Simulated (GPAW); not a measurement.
Two runs on BiOBr (P4/nmm).

The database entry behind the starting cell differs from later determinations by our own check (0.1 to 0.3 % short, probably kX units), so it need not match the best structure at ambient conditions.

```cif
data_structure
_symmetry_space_group_name_H-M 'P 1'
_symmetry_Int_Tables_number 1
_cell_length_a 3.9160
_cell_length_b 3.9160
_cell_length_c 8.0770
_cell_angle_alpha 90.000
_cell_angle_beta 90.000
_cell_angle_gamma 90.000
_cell_volume 123.86
loop_
_atom_site_label
_atom_site_type_symbol
_atom_site_fract_x
_atom_site_fract_y
_atom_site_fract_z
_atom_site_occupancy
Bi1 Bi 0.00000 0.50000 0.15400 1
Bi2 Bi 0.50000 0.00000 0.84600 1
Br3 Br 0.00000 0.50000 0.65300 1
Br4 Br 0.50000 0.00000 0.34700 1
O5 O 0.00000 0.00000 0.00000 1
O6 O 0.50000 0.50000 0.00000 1
```

The cell and positions come from the Crystallography Open Database and are kept as given unless a step says otherwise. Spin-orbit coupling is left out unless a run names it.

The first (GPAW, one-shot HSE06 on LDA, PAW, 4×4×2 mesh, static) moved the gap on the mesh from 2.14 eV to 3.26 eV.

What gap does the second give (GPAW, G0W0 on LDA, PAW, 4×4×2 mesh, 369 bands, screening to 120 eV, Godby-Needs plasmon pole)?

3.07 eV, that is −0.20 eV from the first. The hybrid holds a fixed share of exchange, while G0W0 computes the screening of this system.

These stock PAW sets were not made for GW; the filled d or f shell of Br lies in the frozen core, which bears on start and correction.

In the G0W0 run levels were corrected at 3 k points alone, so a gap called «on the mesh» is the least over those, and an edge elsewhere would be missed.

Wall times in the study that this comes from, which may hold more runs than are used here (GPAW, BiBrO, 6 atoms, cutoff 600 eV), all on 8 MPI ranks of Intel Xeon Platinum 8488C (Sapphire Rapids), shared host:

| run | level | k-mesh | bands | screening cutoff | frequencies | wall time |
| --- | --- | --- | --- | --- | --- | --- |
| SCF | LDA | 6×6×4 | – | – | – | 17 s |
| states at fixed density | LDA | 4×4×2 | 805 | – | – | 2 min |
| G0W0 | LDA | 4×4×2 | 369 | 120 eV | plasmon pole | 5.1 min |
| hybrid levels | HSE06 on LDA | 4×4×2 | – | – | – | 6.5 s |

Each time is that of one step. Some steps read the files of earlier runs, which need not all be listed here.

[Paths, hosts, dates, memory and timing lines, banners, echoed tables and standing remarks are left out of the program output.]

[Logs are printed without paths, hosts, clocks, repeated set-up lines and the standing remarks that a program may print on its own settings, such as how far it seeks lower states.]

[Runs of the session that timed out or met a known fault of the program may be left out.]

[Hosts, paths, dates, database ids (printed as entryN), source tags and the programs' standing remarks are cut or masked in the printed files.]
